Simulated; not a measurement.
# SnO2 (P4_2/mnm): Ga_Sn, q = 0, part 2 of 2

Aim: the structure, spin and electronic states of Ga_Sn in SnO2 (P4_2/mnm) with charge 0. The model is a cell of 72 host atoms with 1 Sn taken out and 1 Ga put in.

Plane-wave PAW DFT, r2SCAN; relaxation and single points of a defect supercell.

So far: Starting point; Geometry, r2SCAN.

### 3. Levels and charges at this geometry

Level of this step: plane-wave PAW DFT, r2SCAN; single point of a neutral defect supercell on the structure relaxed with r2SCAN; PAW set soft_1.

Defect states can disperse in a cell of this size, so the energy is taken again at a 2×2×2 shifted mesh, on the relaxed structure. This run also reports how far each state near the gap is spread, and the spin density at the nuclei.

The sampling is now a 2×2×2 shifted mesh.

The input, q0_M1.point/input.yaml:

```yaml
crystal:
  checkpoint: "../q0_M1.relax.run"
  host: checkpoint
basis:
  ecutwfc: 500
  xc_grid: 2
hamiltonian:
  xc: r2scan
  pseudopotentials: { kind: paw, paw: { folder: soft_1 } }
kpoints:
  mp_grid: { grid: [2, 2, 2], shift: [0.5, 0.5, 0.5] }
magnetization:
  spin_polarized: true
  initial_magnetization: 1
  spin_locking: { lock_magnetization: hard }
scf:
  occupations: { method: fermi_dirac, width: 0.01 }
  max_iter: 80
output:
  forces: true
  eigenvalues: true
  charged_corrections:
    epsilon: [4.6, 4.6, 4.91]
    static_epsilon: [13.48, 13.48, 10.42]
    defect_position: [0.5, 0.5, 0.666667]
  eigenstates: { localisation: true }
  populations: true
  efg: {}
  band_densities: [{ bands: [v1, v1] }, { bands: [c1, c1] }]
  write_density: true
  write_potential: true
  volumetric_format: npy
  elf: true
checkpoint:
  read: "../q0_M1.relax.run"
  write: "../q0_M1.point.run"
  compress: false
  write_wavefunctions: false
  write_every: 100000
```

The run is started by

```bash
> dft run input.yaml --threads 8 --pin off --max-ram 15073MiB --backend cpu --events-out ev --progress --plain --runs-dir out
```

Numbers of over 12 decimals in the logs are rounded to 6 here.

The program printed:

```text
[...]
crystal.checkpoint: the structure is that of <dir>, a `relax` run, at its step 5: its result, under r2scan at a charge of 0 e; 72 atoms read, 0 with a starting moment; crystal.structure_sha256 for this input is
Sn: output.efg is read without spin–orbit coupling, which moves field gradients at and beside such atoms by some per cent and up to a factor of two; PAW files take it under magnetization.noncollinear and magnetization.spin_orbit
[...]
Crystal: 72 atoms, lattice volume = 869.415 Å³
Basis set: ecut = 500 eV, 22119 PW (Γ), exchange–correlation on 144×144×144 points (8 copies of the dense FFT grid, shifted against one another)
Bands: 384, of which v1, the nominal top of the filled ones, is band 312 counted from 1 (311 counted from 0)
Symmetry: 1 space group operations
[...]
k-points: 4 of 8 (time reversal used)
[...]
Stability of the state it starts from, as read at its close in the collinear treatment: not read, because the mixer in use, unlike msr1, does not test its closes by its own steps (another_mixer); its run was given moments
Starting moments: Σ|m| = 1 μB on 72 of 72 sites; this step starts from the density that it was given
[...]
SCF iter  10: F=-169980.428528 eV  HF=-169980.428528 eV  |F-HF|=3.78e-9  |Δ(HF+E_count)|=   1.80e-8  Δρ=5.28e-7 (↑4.74e-7 ↓5.28e-7)  dr2=5.62e-9  dr2_τ=8.86e-11  dr2_m=9.19e-11  M=1.000 μB ∫|m|=1.184 μB  ethr=4.83e-12  ⟨swp⟩=8.0  Hψ=15468  notcnv=0
SCF 1 converged in 10 iterations: F = -169980.428528 eV  dr2 = 5.62e-9
[...]
this state was not tested for a lower state beside it, because the mixer in use, unlike msr1, does not test its closes by its own steps (another_mixer; see scf.mixing.algorithm and scf.lower_state_search)
SCF converged after 10 iterations
Magnetization: 1.0000 μB (312.0000 up, 311.0000 down)
Absolute magnetization: 1.1846 μB (∫|ρ↑−ρ↓|, with the PAW one-centre terms)
[...]
Per-site moments (μB) at R_I (Å): [(-0.000409245, 0.849442), (-0.000311304, 0.851446), (0.00776836, 0.849442), [... 69 left out ...]
Free energy (F): -169980.428528 eV
[...]
Internal energy: -169980.428528 eV  (E = F + TS)
E sigma→0 (E₀):  -169980.428528 eV
Entropy (-TS):   -0.000000 eV (-0.000 meV/atom)
Fermi energy:    8.637068 (↑ 10.087917, ↓ 8.584940) eV
[...]
--- Forces (eV/Å), atoms counted from 1 ---
  atom   1  Sn     0.00138158    -0.00000193    -0.01542931
  atom   2  Sn     0.00269404     0.00233539    -0.00017109
  [... 15 atoms left out ...]
  atom  18  O     -0.00289140    -0.00202229    -0.00486057
  [... 9 atoms left out ...]
  atom  28  O      0.00316007     0.00025137     0.00209099
  [... 5 atoms left out ...]
  atom  34  O      0.00117856    -0.00163955    -0.00255009
  [... 10 atoms left out ...]
  atom  45  O     -0.00013454     0.00245367     0.00208856
  [... 5 atoms left out ...]
  atom  51  O     -0.00235681     0.00076308    -0.00252958
  [... 1 atom left out ...]
  atom  53  O     -0.00068009     0.00052204    -0.00140160
  [... 2 atoms left out ...]
  atom  56  Sn    -0.01327776    -0.01411289    -0.00255130
  [... 5 atoms left out ...]
  atom  62  Sn     0.01261518     0.01428871     0.00073640
  [... 5 atoms left out ...]
  atom  68  Ga     0.00021935     0.00063237    -0.00015422
  [... 2 atoms left out ...]
  atom  71  O      0.00271745     0.00290602     0.00599072
  [... 1 atom left out ...]
  max |Σ_I F_I| component: 8.09e-4 eV/Å
--- PAW observables at the nuclei: V_zz in 10²¹ V/m², potentials from the cell's mean, atoms counted from 1 ---
  [... 34 lines on atoms farther from the defect left out ...]
  atom  18  O  V_zz =    -6.945243   η = 0.0603   by run symmetry: allowed
            electrostatic potential = -626.790611 V   contact ρ = 2156.270260 e/Å³   contact ρ_s (e/Å³): all electrons +0.087904, valence +0.268253
  [... 18 lines on atoms farther from the defect left out ...]
  atom  28  O  V_zz =    -7.465431   η = 0.3536   by run symmetry: allowed
[...]
atom  34  O  V_zz =    -7.470726   η = 0.3534   by run symmetry: allowed
[...]
atom  45  O  V_zz =    -7.471127   η = 0.3535   by run symmetry: allowed
[...]
atom  51  O  V_zz =    -7.468255   η = 0.3538   by run symmetry: allowed
[...]
atom  53  O  V_zz =   -10.076224   η = 0.1442   by run symmetry: allowed
[...]
atom  56  Sn V_zz =    +5.888627   η = 0.7509   by run symmetry: allowed
[...]
atom  62  Sn V_zz =    +5.891634   η = 0.7490   by run symmetry: allowed
[...]
atom  68  Ga V_zz =    +2.072177   η = 0.7821   by run symmetry: allowed
[...]
atom  71  O  V_zz =    -6.953888   η = 0.0603   by run symmetry: allowed
[...]
--- Band table (eV; the first three rows and the last of 8) ---
[...]
[... further k-points left out ...]
--- Löwdin populations: 72 sites ---
  site symbol       q [e]    m [muB]
     0     Sn     12.1436    -0.0021
     1     Sn     12.1491    -0.0016
  [... 15 atoms left out ...]
    17      O      6.7740     0.1131
  [... 9 atoms left out ...]
    27      O      6.7926     0.0896
  [... 5 atoms left out ...]
    33      O      6.7927     0.0894
  [... 10 atoms left out ...]
    44      O      6.7927     0.0894
  [... 5 atoms left out ...]
    50      O      6.7926     0.0895
  [... 1 atom left out ...]
    52      O      6.8539     0.0169
  [... 2 atoms left out ...]
    55     Sn     12.1441    -0.0064
  [... 5 atoms left out ...]
    61     Sn     12.1441    -0.0064
  [... 5 atoms left out ...]
    67     Ga     11.9142    -0.0136
  [... 2 atoms left out ...]
    70      O      6.7741     0.1129
  [... 1 atom left out ...]
  spilling = 0.004915 (of n_electrons = 623.000000)
--- Band densities, each state counted as filled ---
  window                                       electrons  max residual (eV)  cut levels
  bands: [v1, v1]                    1.000000 + 1.000000             1.2e-4           0
  bands: [c1, c1]                    1.000000 + 1.000000             1.3e-4           0
```

Wall time 3.9 min (8 threads of Arm Neoverse V2, shared host); peak memory 11 GiB.

The column dr2 measures how far the density is from self-consistency, as an energy; F and HF (Harris–Foulkes) agree once it is small.

Under r2SCAN at a 2×2×2 shifted mesh the largest force component on this structure is 0.02 eV/Å.

From eigenstates.tsv, first k-point; energies on the run's zero. The participation number counts the atoms that a state is spread over, of 72; bands count from 0.

```
spin  band  energy (eV)  occupation  participation  largest share on  share
down   305        8.176        1.00           31.6               O18   0.07
down   306        8.237        1.00           25.5               O45   0.08
down   307        8.245        1.00           33.0               O18   0.07
down   308        8.331        1.00           23.0               O45   0.08
down   309        8.344        1.00           28.7               O28   0.06
down   310        8.454        1.00           21.6               O18   0.12
down   311        8.720        0.00           21.3               O18   0.09
down   312       11.637        0.00           69.2              Sn19   0.02
down   313       13.134        0.00           47.3              Sn20   0.04
down   314       13.192        0.00           46.7              Sn14   0.05
down   315       13.387        0.00           65.8               Sn7   0.03
  up   306        8.132        1.00           38.9               O30   0.04
  up   307        8.140        1.00           36.7               O22   0.04
  up   308        8.214        1.00           35.3               O35   0.05
  up   309        8.226        1.00           32.4               O17   0.06
  up   310        8.245        1.00           33.3               O71   0.06
  up   311        8.557        1.00           47.2               O28   0.03
  up   312       11.619        0.00           69.1              Sn19   0.02
  up   313       13.116        0.00           47.3              Sn20   0.04
  up   314       13.174        0.00           46.6              Sn14   0.05
  up   315       13.372        0.00           65.9               Sn7   0.03
  up   316       13.859        0.00           59.8               Sn1   0.03
```

Under r2SCAN at the first k-point of a 2×2×2 shifted mesh, the highest filled state is spin up, spread over 47 of 72 atoms, and the lowest empty one, 0.16 eV above it, is spin down, spread over 21 of 72 atoms.

Valence electrons by atom (Löwdin), nearest atoms first, with the excess over far atoms of the same element, which can also hold differences between inequivalent host sites (the log counts sites from 0):

```
atom  distance from the centre (Å)  electrons  excess
Ga68                          0.00     11.914       -
 O18                          2.00      6.774  -0.084
 O45                          2.01      6.793  -0.065
 O71                          2.01      6.774  -0.084
 O28                          2.01      6.793  -0.065
 O51                          2.01      6.793  -0.065
 O34                          2.01      6.793  -0.065
Sn62                          3.16     12.144   0.000
```

The largest moments in the atoms' spheres: O18 0.10, O71 0.10, O28 0.08, O51 0.08, O34 0.08, O45 0.08 μB.

Isotropic hyperfine couplings from the contact spin densities (Fermi contact term with core polarisation, no dipolar part), the largest:

```
atom  isotope  distance from the centre (Å)  contact spin density (e/Å³)  A (MHz)
Sn62    119Sn                          3.16                       -0.313     77.7
Sn56    119Sn                          3.17                       -0.313     77.7
Sn13    119Sn                          3.69                       -0.260     64.5
Sn61    119Sn                          3.69                       -0.259     64.4
 Sn7    119Sn                          3.69                       -0.259     64.3
Sn67    119Sn                          3.69                       -0.259     64.2
Sn25    119Sn                          3.70                       -0.220     54.6
Sn49    119Sn                          3.70                       -0.220     54.6
Sn31    119Sn                          3.70                       -0.220     54.6
Sn43    119Sn                          3.69                       -0.220     54.6
```

Spin density in the ab plane at fractional z = 0.667, through the centre, with atoms of Sn and O and Ga within 0.45 Å of it.

Ten even steps from '0' (0.00 e/Å³) to '9' (0.20 e/Å³), each cell a mean:
```
000000000000000000000000000
000000000000000000000000000
000000001100000000000010000
000000000110000000000001000
000000000000000000000000000
000000000000000000000000000
000000000000000012000000000
000100000000000159100000000
000011000000000025930000000
000000000000000001410000000
000000000000000000000000000
000000000000000000000000000
000000000000000000000000000
000000001100000000000000000
000000015810000000000010000
000000003782000000000011000
000000000352000000000000000
000000000000000000000000000
000000000000000000000000000
000100000000000001000000000
000011000000000000100000000
000000000000000000000000000
000000000000000000000000000
000000000000000000000000000
```
Columns run along a (9.5 Å), rows up along b (9.5 Å). Atoms in or near the plane, at fractional coordinates: Sn at (0.00, 0.00), O at (0.15, 0.15), O at (0.35, 0.35), Sn at (0.00, 0.50), O at (0.15, 0.65), O at (0.35, 0.85), Sn at (0.50, 0.00), O at (0.65, 0.15), O at (0.85, 0.35), Ga at (0.50, 0.50), O at (0.65, 0.65), O at (0.85, 0.85).

Electrostatic potential energy in the ab plane at fractional z = 0.667, through the centre, with atoms of Sn and O and Ga within 0.45 Å of it. With pseudopotentials it is smooth inside the atoms' cores, unlike the true potential.

Ten even steps from '_' (-28 eV) to '@' (16 eV), each cell a mean:
```
%%==::##%%@@@@@@@@@@##--==%%##::==%%@@@@@@@@@@%%++::##
::::++%%@@@@@@@@%%####++::::::--##%%@@@@@@@@%%####==::
**##%%%%@@@@@@%%--__..**##****##%%@@@@@@@@**..__--##**
%%@@@@@@@@@@@@##______++@@%%%%@@@@@@@@@@%%--____::%%@@
@@@@@@@@@@@@%%%%--..--%%@@@@@@@@@@@@@@%%%%**....++@@@@
@@@@@@@@@@%%%%%%%%%%@@@@@@@@@@@@@@@@%%%%%%%%%%%%@@@@@@
@@@@@@**==**%%%%%%@@@@@@@@@@@@@@%%++**%%%%%%@@@@@@@@@@
@@@@**____..##%%@@@@@@@@@@@@@@%%--____++%%@@@@@@@@@@@@
%%%%++____..##@@@@@@@@@@@@%%%%##::____==@@@@@@@@@@%%%%
--==**==--**@@@@@@@@@@%%##****##**--==%%@@@@@@@@%%**--
++::--##@@@@@@@@@@@@%%**%%@@@@####%%@@@@@@@@@@%%**::--
@@**::**%%@@@@@@@@@@%%##@@@@@@%%##%%@@@@@@@@@@%%==--@@
%%==::##%%@@@@@@@@@@%%**@@@@@@%%##@@@@@@@@@@@@%%++::##
::::++%%@@@@@@@@@@######**%%##**%%@@@@@@@@@@%%####==::
**##%%%%@@@@@@%%--__..++%%####%%@@@@@@@@@@**..__--##**
%%@@@@@@@@@@@@##..____==@@@@@@@@@@@@@@@@%%==____..##@@
@@@@@@@@@@%%%%%%==..--##@@@@@@@@@@@@@@%%%%**....++@@@@
@@@@@@@@@@%%%%%%%%%%@@@@@@@@@@@@@@@@%%%%%%%%%%%%@@@@@@
@@@@@@**==**%%%%%%@@@@@@@@@@@@@@%%++++##%%%%@@@@@@@@@@
@@@@**..__..**%%@@@@@@@@@@@@@@%%--____==%%@@@@@@@@@@@@
%%%%++____..##@@@@@@@@%%%%%%%%##::____--%%@@@@@@@@%%%%
--==**++--**@@@@@@@@%%##==----****--==%%@@@@@@@@%%**--
++::--##@@@@@@@@@@@@##==::++==::**%%@@@@@@@@@@%%**::--
@@**::**%%@@@@@@@@%%**::**@@@@--==%%@@@@@@@@@@%%==--@@
```
Columns run along a (9.5 Å; values clipped at the 3rd and 97th percentile), rows up along b (9.5 Å). Atoms in or near the plane, at fractional coordinates: Sn at (0.00, 0.00), O at (0.15, 0.15), O at (0.35, 0.35), Sn at (0.00, 0.50), O at (0.15, 0.65), O at (0.35, 0.85), Sn at (0.50, 0.00), O at (0.65, 0.15), O at (0.85, 0.35), Ga at (0.50, 0.50), O at (0.65, 0.65), O at (0.85, 0.85).

Valence density in the ab plane at fractional z = 0.667, through the centre, with atoms of Sn and O and Ga within 0.45 Å of it. It is the smooth field of the valence electrons, not physical close to the nuclei.

Values in e/Å³, 13 rows by 16 columns, each cell a mean:
```
 5  1  0  0  0  1  1  4  5  1  0  0  0  0  1  4
 0  0  0  0  1  5  3  0  0  0  0  0  1  5  3  0
 0  0  0  0  1  3  2  0  0  0  0  0  1  3  2  0
 0  1  2  1  0  0  0  0  0  1  2  1  0  0  0  0
 0  2  6  2  0  0  0  0  0  2  6  2  0  0  0  0
 3  1  1  0  0  0  0  2  3  1  1  0  0  0  0  2
 9  1  0  0  0  0  0  9 19  1  0  0  0  0  1  6
 1  0  0  0  0  2  2  1  1  0  0  0  0  2  1  1
 0  0  0  0  1  5  3  0  0  0  0  0  1  6  3  0
 0  0  0  0  0  1  0  0  0  0  0  0  0  1  1  0
 0  1  5  2  0  0  0  0  0  1  5  2  0  0  0  0
 1  1  3  1  0  0  0  0  1  1  4  2  0  0  0  0
 8  1  0  0  0  0  0  5  8  1  0  0  0  0  0  5
```
Columns run along a (9.5 Å), rows up along b (9.5 Å). Atoms in or near the plane, at fractional coordinates: Sn at (0.00, 0.00), O at (0.15, 0.15), O at (0.35, 0.35), Sn at (0.00, 0.50), O at (0.15, 0.65), O at (0.35, 0.85), Sn at (0.50, 0.00), O at (0.65, 0.15), O at (0.85, 0.35), Ga at (0.50, 0.50), O at (0.65, 0.65), O at (0.85, 0.85).

From the caveats of place-levels on the r2SCAN run of this state at a 2×2×2 shifted mesh, each cut to its opening words:

- charge 0 (1 μB): flagged: stability check not made

### 4. Results

```
charge                                                                 : 0
total moment                                                           : 1.00 μB, locked in the input
energy gained in the first finished relaxation of this state as set up : 1.66 eV, from the randomly displaced start
largest displacement from the ideal sites                              : 0.06 Å
neighbours of Ga68                                                     : O 2.01, O 2.01, O 2.01, O 2.01, O 2.01, O 2.01 Å
move of Ga68 off its site                                              : 0.00 Å
highest filled state at the first k-point                              : spin up, spread over 47 of 72 atoms
lowest empty state at the first k-point                                : 0.16 eV above it, spin down, spread over 21 of 72 atoms
largest moment in an atom's sphere                                     : 0.10 μB on O18; 1 other comes within a tenth of that
```

At charge 0 the cell relaxes by 1.66 eV from its start (a figure that depends in part on that start) in its first finished relaxation; after the last one (r2SCAN) atoms stand up to 0.06 Å from the ideal sites; at the first k-point the highest filled state is spread over 47 of 72 atoms and the lowest empty one lies 0.16 eV above it. place-levels (r2SCAN) holds charge 0 at 1 μB, and puts (+1/0) at 0.00 eV (with band filling) and (0/−1) at 0.11 eV above the valence top, with a gap of 1.80 eV. The energy fell by 1.662 eV from the randomly displaced start; against the sites as typed, O45 ends farthest off, by 0.06 Å, once the mean shift is taken out. Under r2SCAN the spin or a carrier reads as spread out; as far as it is, those hyperfine couplings shrink as the cell grows and aren't those of a centre alone. What this leaves open: r2SCAN makes the gap too small and tends to spread out bound carriers; spin–orbit coupling, which can matter with heavy atoms, is left out.

[Logs are printed without paths, hosts, clocks, repeated set-up lines and the standing remarks that a program may print on its own settings, such as how far it seeks lower states.]

[Hosts, paths, dates, database ids (printed as entryN), source tags and the programs' standing remarks are cut or masked in the printed files.]

[A defect's name tells the site on which it was built; relaxed atoms can leave that site.]

[For some hosts the program warned that the k-mesh of the response run may be too coarse for force constants and the static dielectric constant; such warnings are not shown here.]
